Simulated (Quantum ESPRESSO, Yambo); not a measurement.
# Excitons of CaS (Oldhamite): kernels and approximations, part 3 of 5

Aim: the absorption spectrum of CaS (Oldhamite) with electron-hole interaction, and what each part of the kernel does.

Quantum ESPRESSO 7.5 and Yambo 5.3.0; PBE and many-body steps on it, plane waves. Known limits of the many-body steps: not at the basis limit; coarse k mesh; bindings not settled in the k mesh.

So far. Step 8 (Triplet (no exchange term)): The lowest triplet lies at 4.556 eV; without spin-orbit coupling triplets are dark, so no spectrum is read. Step 9 (Empty states on the mesh, 6×6×6 mesh, 18 bands): On this mesh the gap is 2.353 eV.

The database entry behind the starting cell differs from later determinations by our own check (0.1 to 0.3 % short, probably kX units), so it need not match the best structure at ambient conditions.

### Step 11. k mesh (6×6×6)

This step: Bethe-Salpeter equation on PBE with a scissors shift, plane waves, norm-conserving pseudopotentials.

The input, bse6.in:

```
optics
bss
bse
em1s
dipoles
rim_cut
RandQpts= 1000000
RandGvec= 1 RL
Chimod= "HARTREE"
BSKmod= "SEX"
BSEmod= "resonant"
BSSmod= "d"
BSENGexx= 20 Ry
BSENGBlk= 4 Ry
% BSEQptR
 1 | 1 |
%
% BSEBands
 6 | 12 |
%
% BEnRange
 0 | 7 | eV
%
% BDmRange
 0.1 | 0.1 | eV
%
BEnSteps= 141
% BLongDir
 1 | 0 | 0 |
%
% BndsRnXs
 2 | 18 |
%
NGsBlkXs= 4 Ry
% LongDrXs
 1 | 1 | 1 |
%
% KfnQP_E
 1.979 | 1.0 | 1.0 |
%
WRbsWF
FFTGvecs= 30 Ry
```

Started as:

```bash
> OMP_NUM_THREADS=1 mpirun -n 4 yambo -F bse6.in -J bse6 -C bse6 > bse6.log
```

What it wrote:

```text
 Yambo, version 5.3.0

 [02] CORE Variables Setup
 =========================

  [... cell, symmetries and grids as in the set-up ...]

  [02.05] Energies & Occupations
  ==============================

  [X] === General ===
  [X] Electronic Temperature                        :  0.000000  0.000000 [eV K]
  [X] Bosonic    Temperature                        :  0.000000  0.000000 [eV K]
  [X] Finite Temperature mode                       : no
  [X] El. density                                   :  0.34814E+24 [cm-3]
  [X] Fermi Level                                   :  6.089354 [eV]

  [X] === Gaps and Widths ===
  [X] Conduction Band Min                           :  2.353334 [eV]
  [X] Valence Band Max                              :  0.000000 [eV]
  [X] Filled Bands                                  :   8
  [X] Empty Bands                                   :   9  18
  [X] Direct Gap                                    :  3.162367 [eV]
  [X] Direct Gap localized at k                     :  13
  [X] Indirect Gap                                  :  2.353334 [eV]
  [X] Indirect Gap between kpts                     :   1  13
  [X] Last valence band width                       :  1.385101 [eV]
  [X] 1st conduction band width                     :  2.871779 [eV]

 [03] Transferred momenta grid and indexing
 ==========================================

 [BZ sampling] Q-grid is User defined and/or read from the database

 IBZ Q-points                                      :  16
 BZ  Q-points                                      :  216

 K/Q-points units:
 rlu = crystal or reduced units; cc = cartesian coordinates; iku = interal k-units

 Q [ 1]         [rlu]:  0.000000  0.000000  0.000000
 Q [ 2]         [rlu]: -0.19371E-16 -0.54931E-17  0.16667
[...]
Global Gauge                                     : length
  X matrix size                                    :   59
  X band range                                     :   2  18
  X e/h energy range                               : -1.000000 -1.000000 [eV]
  X Time ordering                                  : T
  X Hxc Kernel                                     : HARTREE
  X Drude frequency                                :  0.000000  0.000000
  X poles                                          :  100.0000 [o/o]
  RL vectors in the sum                            :   893
  [r,Vnl] included                                 : yes
  Field direction                                  :  0.577350E-5  0.577350E-5  0.577350E-5
  BZ energy Double Grid                            : no
  BZ energy DbGd points                            : 0
  BZ Q point size factor                           : -1.000000
  X Optical Averaged directions                    : none

 [08] Bethe Salpeter Equation driver
 ===================================

  [08.01] Bethe Salpeter Equation @q1
  ===================================

   [08.01.01] Transition pre-analysis @q1
   ======================================

   [08.01.02] Transition Groups build-up @q1
   =========================================

   [BSK] Transition groups (total):   32
   [BSK] Size (resonant):  2592
   [BSK]         (total):  2592
   [BSK] N. of matrices :  1

   [08.01.03] Loading Dipoles @q1
   ==============================

   [08.01.04] Independent Particles properties @q1
   ===============================================

   ==========================================================

   [BSE] Exchange components :   531
   [BSE] Correlation components :    59   331

    [08.01.05.01] Screened interaction header I/O
    =============================================

    [08.01.05.02] Main kernel loop
    ==============================

    [08.01.05.03] Wave-Function Phases
    ==================================

    [BSE] WF phases found       :  51.76711 [o/o]

   [08.01.06] BSE solver(s) @q1
   ============================

   [08.01.07] Diago Solver @q1
   ===========================

 [11] Game Over & Game summary
```

Numbers from this step:

- transitions in the window: 2592
- direct gap of the transition levels: 5.141 eV
- lowest state: 4.737 eV
- first strong exciton (over a fiftieth of the strongest listed): 4.749 eV
- binding of the lowest state below the direct gap: 0.4046 eV
- Coulomb term of one mesh cell: 0.4096 eV

The binding is 0.99 times the screened Coulomb term of one mesh cell (0.41 eV), so it is not shown settled.

The lowest state lies at 4.737 eV, 0.405 eV under the direct gap.

The ε₂ has structure finer than the step of the table below, so its rows give means over 0.2 eV, whole bins alone (the curve runs from 0 to 7 eV). Peaks (eV: height): BSE 4.75: 8.50, 5.45: 12.2, 6.65: 10.6; no electron-hole interaction 5.35: 3.51, 6.00: 7.25, 6.35: 7.40.

Field along x; broadening 0.1 eV; transition window only. Limits: finite bands, cutoff and mesh; exciton not shown settled in the k mesh. Table of ε₂ by photon energy; means over each step:

```
photon energy (eV)     BSE  no electron-hole interaction
               0.2  0.0237                        0.0172
               0.4  0.0255                        0.0182
               0.6  0.0274                        0.0194
               0.8  0.0296                        0.0206
               1.0  0.0320                        0.0220
               1.2  0.0348                        0.0236
               1.4  0.0380                        0.0253
               1.6  0.0416                        0.0273
               1.8  0.0459                        0.0295
               2.0  0.0509                        0.0320
               2.2  0.0569                        0.0348
               2.4  0.0640                        0.0381
               2.6  0.0727                        0.0419
               2.8  0.0836                        0.0464
               3.0  0.0975                        0.0517
               3.2   0.116                        0.0581
               3.4   0.140                        0.0661
               3.6   0.175                        0.0760
               3.8   0.228                        0.0889
               4.0   0.317                         0.106
               4.2   0.493                         0.131
               4.4   0.968                         0.170
               4.6    3.38                         0.239
               4.8    6.92                         0.403
               5.0    5.87                          1.13
               5.2    3.57                          2.39
               5.4    8.93                          2.98
               5.6    8.72                          1.57
               5.8    6.11                          3.30
               6.0    5.46                          6.35
               6.2    3.53                          5.00
               6.4    3.60                          6.58
               6.6    8.65                          3.97
               6.8    7.29                          3.33
```

The program warns that the window of bands cuts a degenerate level, which breaks the symmetry of states and spectrum.

### Step 12. Triplet (no exchange term)

bse7.in, as its differences from bse6.in of step 11:

```diff
@@ -12,3 +12,3 @@
 BSSmod= "d"
-BSENGexx= 20 Ry
+BSENGexx= 1 RL
 BSENGBlk= 4 Ry
```

Started as:

```bash
> OMP_NUM_THREADS=1 mpirun -n 4 yambo -F bse7.in -J bse7,bse6_W -C bse7 > bse7.log
```

What it wrote:

```text
 Yambo, version 5.3.0

 [02] CORE Variables Setup
 =========================

  [... cell, symmetries and grids as in the set-up ...]

  [02.05] Energies & Occupations
  ==============================

  [X] === General ===
  [X] Electronic Temperature                        :  0.000000  0.000000 [eV K]
  [X] Bosonic    Temperature                        :  0.000000  0.000000 [eV K]
  [X] Finite Temperature mode                       : no
  [X] El. density                                   :  0.34814E+24 [cm-3]
[...]
[06] Dipoles
 ============

  [06.01] Setup: observables and procedures
  =========================================

  [WARNING] [r,Vnl^pseudo] included in position and velocity dipoles.

  [WARNING] In case H contains other non local terms, these are neglected

 [07] Static Dielectric Matrix
 =============================

    [08.01.05.02] Main kernel loop
    ==============================

    [08.01.05.03] Wave-Function Phases
    ==================================

    [BSE] WF phases found       :  51.76711 [o/o]

   [08.01.06] BSE solver(s) @q1
   ============================

   [08.01.07] Diago Solver @q1
   ===========================

 [11] Game Over & Game summary
```

The lowest triplet lies at 4.701 eV; without spin-orbit coupling triplets are dark, so no spectrum is read.

The program warns that the window of bands cuts a degenerate level, which breaks the symmetry of states and spectrum.

### Step 13. Empty states on the mesh, 8×8×8 mesh, 18 bands

This step: Quantum ESPRESSO 7.5; DFT, PBE, plane waves, norm-conserving pseudopotentials.

The input, pw.in:

```
&control
  calculation = 'nscf'
  prefix = 'x'
  outdir = 'o'
  pseudo_dir = 'pseudo'
/
&system
  ibrav = 0
  nat = 2
  ntyp = 2
  ecutwfc = 56.0
  nbnd = 18
  force_symmorphic = .true.
/
&electrons
  conv_thr = 1e-9
  electron_maxstep = 80
  diago_full_acc = .true.
  diago_thr_init = 5e-6
/
ATOMIC_SPECIES
  Ca 40.078 Ca.upf
  S 32.06 S.upf
CELL_PARAMETERS angstrom
  -0.0000000000 2.8430000000 2.8430000000
  2.8430000000 -0.0000000000 2.8430000000
  2.8430000000 2.8430000000 -0.0000000000
ATOMIC_POSITIONS crystal
  Ca 0.0000000000 0.0000000000 0.0000000000
  S 0.5000000000 0.5000000000 0.5000000000
K_POINTS automatic
  8 8 8 0 0 0
```

Started as:

```bash
> OMP_NUM_THREADS=1 mpirun -n 4 pw.x -nk 4 -in pw.in > pw.out
```

What it wrote:

```text
[banner, memory and clock lines left out]
Program PWSCF v.7.5 starts

     Atomic positions and unit cell read from directory:
     o/x.save/

     Message from routine setup:
     using ibrav=0 with symmetry is DISCOURAGED, use correct ibrav instead

     G-vector sticks info

     bravais-lattice index     =            0
     lattice parameter (alat)  =       7.5979  a.u.
     unit-cell volume          =     310.1396 (a.u.)^3
     number of atoms/cell      =            2
     number of atomic types    =            2
     number of electrons       =        16.00
[...]
k = 0.0884 0.0884-0.0884 (  2175 PWs)   bands (ev):

   -33.1238 -14.1245 -14.1009 -14.1009  -5.1376   5.4286   5.8635   5.8635
    10.2510  10.4807  10.4807  11.0396  11.2526  11.2526  17.0852  18.7644
    18.7644  18.9460

          k = 0.1768 0.1768-0.1768 (  2190 PWs)   bands (ev):

   -33.1199 -14.1850 -14.1056 -14.1056  -4.8629   4.2621   5.4189   5.4189
    10.3783  11.0608  11.0608  12.2708  12.2708  12.3794  16.4597  17.4968
    17.4968  19.9316

          k = 0.2652 0.2652-0.2652 (  2196 PWs)   bands (ev):

     [... further k-points ...]

     highest occupied, lowest unoccupied level (ev):     6.0894    8.4427

     XML data file, pseudopotentials, collected wavefunctions
```

It took 3.2 s on 4 MPI ranks; peak memory 0.2 GiB.

Numbers from this step:

```yaml
gap: 2.353 eV
k_of_the_valence_top: 0, 0, 0
k_of_the_conduction_bottom: 0, -0.5, -0.5
least_direct_gap: 3.162 eV
k_points_computed: 29
lowest_point_of_the_top_converged_band_above_the_valence_top: 11.58 eV
```

On this mesh the gap is 2.353 eV.

### Step 14. Conversion and set-up

This step: Yambo 5.3.0; conversion and set-up on PBE, plane waves, norm-conserving pseudopotentials.

Started as:

```bash
> (cd o/x.save; p2y > p2y.log; mv SAVE ../..); yambo > setup.log
```

What it wrote:

```text
 Yambo, version 5.3.0

 [02] CORE Variables Setup
 =========================

  [02.01] Unit cells
  ==================

  Cell kind             :  FCC
  Atoms in the cell     :  Ca  S
  number of Ca atoms    :  1
  number of S  atoms    :  1

  List of atomic masses
  Mass of Ca    :  40.07800
  Mass of S     :  32.06000

  List of atomic coordinates    : [cc]
  Ca1       :  0.000000  0.000000  0.000000  order 1
  S1       :  5.372491  5.372491  5.372491  order 2

  Alat factors          :  5.372491  5.372491  5.372491 [a.u.]
  Direct lattice volume :  310.1396 [a.u.]
[...]
Q [ 1]         [rlu]:  0.000000  0.000000  0.000000
 Q [ 2]         [rlu]: -0.21590E-17 -0.21590E-17  0.12500
 Q [ 3]         [rlu]: -0.43180E-17 -0.43180E-17  0.25000
[...]
Q [ 8]         [rlu]: -0.43180E-17  0.12500      0.37500
 Q [ 9]         [rlu]:  0.48832E-16  0.12500      0.50000
 Q [10]         [rlu]:  0.56101E-16  0.12500     -0.37500
     [... 17 further rows ...]
 Q [28]         [rlu]:  0.125000 -0.500000 -0.375000
 Q [29]         [rlu]:  0.250000 -0.500000 -0.250000

  [03.01] X indexes
  =================

   [03.01.01] Sigma indexes
   ========================

 [06] Game Over & Game summary
```

### Step 15. k mesh (8×8×8)

This step: Bethe-Salpeter equation on PBE with a scissors shift, plane waves, norm-conserving pseudopotentials.

bse9.in, as its differences from bse7.in of step 12:

```diff
@@ -12,3 +12,3 @@
 BSSmod= "d"
-BSENGexx= 1 RL
+BSENGexx= 20 Ry
 BSENGBlk= 4 Ry
@@ -18,3 +18,3 @@
 % BSEBands
- 6 | 12 |
+ 6 | 10 |
 %
```

Started as:

```bash
> OMP_NUM_THREADS=1 mpirun -n 4 yambo -F bse9.in -J bse9 -C bse9 > bse9.log
```

What it wrote:

```text
 Yambo, version 5.3.0

 [02] CORE Variables Setup
 =========================

  [... cell, symmetries and grids as in the set-up ...]

  [02.05] Energies & Occupations
  ==============================

  [X] === General ===
  [X] Electronic Temperature                        :  0.000000  0.000000 [eV K]
  [X] Bosonic    Temperature                        :  0.000000  0.000000 [eV K]
  [X] Finite Temperature mode                       : no
  [X] El. density                                   :  0.34814E+24 [cm-3]
[...]
[08.01.04] Independent Particles properties @q1
   ===============================================

   ==========================================================

   [BSE] Exchange components :   531
   [BSE] Correlation components :    59   331

    [08.01.05.01] Screened interaction header I/O
    =============================================

    [08.01.05.02] Main kernel loop
    ==============================

    [08.01.05.03] Wave-Function Phases
    ==================================

    [BSE] WF phases found       :  66.73851 [o/o]

   [08.01.06] BSE solver(s) @q1
   ============================

   [08.01.07] Diago Solver @q1
   ===========================

 [11] Game Over & Game summary
```

Numbers from this step:

```
transitions in the window                                      : 3072
direct gap of the transition levels                            : 5.141 eV
lowest state                                                   : 4.813 eV
first strong exciton (over a fiftieth of the strongest listed) : 4.824 eV
binding of the lowest state below the direct gap               : 0.3286 eV
Coulomb term of one mesh cell                                  : 0.3103 eV
```

The binding is 1.1 times the screened Coulomb term of one mesh cell (0.31 eV), so it is not shown settled.

The lowest state lies at 4.813 eV, 0.329 eV under the direct gap.

The window of bands is narrower than in the first exciton run, so this row is not like for like with it.

The program warns that the window of bands cuts a degenerate level, which breaks the symmetry of states and spectrum.

### Step 16. Triplet (no exchange term)

bse10.in, as its differences from bse9.in of step 15:

```diff
@@ -12,3 +12,3 @@
 BSSmod= "d"
-BSENGexx= 20 Ry
+BSENGexx= 1 RL
 BSENGBlk= 4 Ry
```

Started as:

```bash
> OMP_NUM_THREADS=1 mpirun -n 4 yambo -F bse10.in -J bse10,bse9_W -C bse10 > bse10.log
```

What it wrote:

```text
 Yambo, version 5.3.0

 [02] CORE Variables Setup
 =========================

  [... cell, symmetries and grids as in the set-up ...]

  [02.05] Energies & Occupations
  ==============================

  [X] === General ===
  [X] Electronic Temperature                        :  0.000000  0.000000 [eV K]
  [X] Bosonic    Temperature                        :  0.000000  0.000000 [eV K]
  [X] Finite Temperature mode                       : no
  [X] El. density                                   :  0.34814E+24 [cm-3]
[...]
[06] Dipoles
 ============

  [06.01] Setup: observables and procedures
  =========================================

  [WARNING] [r,Vnl^pseudo] included in position and velocity dipoles.

  [WARNING] In case H contains other non local terms, these are neglected

 [07] Static Dielectric Matrix
 =============================

    [08.01.05.02] Main kernel loop
    ==============================

    [08.01.05.03] Wave-Function Phases
    ==================================

    [BSE] WF phases found       :  66.73851 [o/o]

   [08.01.06] BSE solver(s) @q1
   ============================

   [08.01.07] Diago Solver @q1
   ===========================

 [11] Game Over & Game summary
```

The lowest triplet lies at 4.781 eV; without spin-orbit coupling triplets are dark, so no spectrum is read.

The program warns that the window of bands cuts a degenerate level, which breaks the symmetry of states and spectrum.

### Step 17. Empty states on the mesh, 10×10×10 mesh, 18 bands

This step: Quantum ESPRESSO 7.5; DFT, PBE, plane waves, norm-conserving pseudopotentials.

pw.in: that of step 13 with these lines changed.

```diff
@@ -31,2 +31,2 @@
 K_POINTS automatic
-  8 8 8 0 0 0
+  10 10 10 0 0 0
```

Started as:

```bash
> OMP_NUM_THREADS=1 mpirun -n 4 pw.x -nk 4 -in pw.in > pw.out
```

What it wrote:

```text
[banner, memory and clock lines left out]
Program PWSCF v.7.5 starts

     Atomic positions and unit cell read from directory:
     o/x.save/

     Message from routine setup:
     using ibrav=0 with symmetry is DISCOURAGED, use correct ibrav instead

     G-vector sticks info

     bravais-lattice index     =            0
     lattice parameter (alat)  =       7.5979  a.u.
     unit-cell volume          =     310.1396 (a.u.)^3
     number of atoms/cell      =            2
     number of atomic types    =            2
     number of electrons       =        16.00
[...]
k = 0.0707 0.0707-0.0707 (  2175 PWs)   bands (ev):

   -33.1244 -14.1156 -14.1002 -14.1002  -5.1755   5.6386   5.9384   5.9384
    10.2488  10.4022  10.4022  10.7918  11.1093  11.1093  17.0856  18.9087
    18.9087  18.9513

          k = 0.1414 0.1414-0.1414 (  2196 PWs)   bands (ev):

   -33.1218 -14.1588 -14.1036 -14.1036  -4.9855   4.7266   5.5995   5.5995
    10.2969  10.7945  10.7945  11.8188  11.8188  11.8712  16.7682  18.0881
    18.0882  19.3778

          k = 0.2121 0.2121-0.2121 (  2184 PWs)   bands (ev):

     [... further k-points ...]

     highest occupied, lowest unoccupied level (ev):     6.0894    8.4427

     XML data file, pseudopotentials, collected wavefunctions
```

Elapsed: 4.4 s, on 4 MPI ranks; peak memory 0.2 GiB; 17 s of CPU time.

Numbers from this step:

* gap: 2.353 eV
* k of the valence top: 0, 0, 0
* k of the conduction bottom: 0, -0.5, -0.5
* least direct gap: 3.162 eV
* k points computed: 47
* lowest point of the top converged band, above the valence top: 11.68 eV

On this mesh the gap is 2.353 eV.

### Step 18. Conversion and set-up

This step: Yambo 5.3.0; conversion and set-up on PBE, plane waves, norm-conserving pseudopotentials.

Started as:

```bash
> (cd o/x.save; p2y > p2y.log; mv SAVE ../..); yambo > setup.log
```

What it wrote:

```text
 Yambo, version 5.3.0

 [02] CORE Variables Setup
 =========================

  [02.01] Unit cells
  ==================

  Cell kind             :  FCC
  Atoms in the cell     :  Ca  S
  number of Ca atoms    :  1
  number of S  atoms    :  1

  List of atomic masses
  Mass of Ca    :  40.07800
  Mass of S     :  32.06000

  List of atomic coordinates    : [cc]
  Ca1       :  0.000000  0.000000  0.000000  order 1
  S1       :  5.372491  5.372491  5.372491  order 2

  Alat factors          :  5.372491  5.372491  5.372491 [a.u.]
  Direct lattice volume :  310.1396 [a.u.]
[...]
Q [ 1]         [rlu]:  0.000000  0.000000  0.000000
 Q [ 2]         [rlu]: -0.96313E-17 -0.26924E-17  0.10000
 Q [ 3]         [rlu]:  0.24585E-17  0.24585E-17  0.20000
[...]
Q [ 8]         [rlu]:  0.15107E-16  0.10000      0.20000
 Q [ 9]         [rlu]:  0.16336E-16  0.10000      0.30000
 Q [10]         [rlu]:  0.27833E-17  0.10000      0.40000
     [... 35 further rows ...]
 Q [46]         [rlu]:  0.200000  0.400000 -0.300000
 Q [47]         [rlu]:  0.200000 -0.500000 -0.300000

  [03.01] X indexes
  =================

   [03.01.01] Sigma indexes
   ========================

 [06] Game Over & Game summary
```

[end of part 3 of 5]

[Paths, hosts, dates, memory and timing lines, banners, echoed tables and standing remarks are left out of the program output.]

[Logs are printed without paths, hosts, clocks, repeated set-up lines and the standing remarks that a program may print on its own settings, such as how far it seeks lower states.]

[Runs of the session that timed out or met a known fault of the program may be left out.]

[Hosts, paths, dates, database ids (printed as entryN), source tags and the programs' standing remarks are cut or masked in the printed files.]
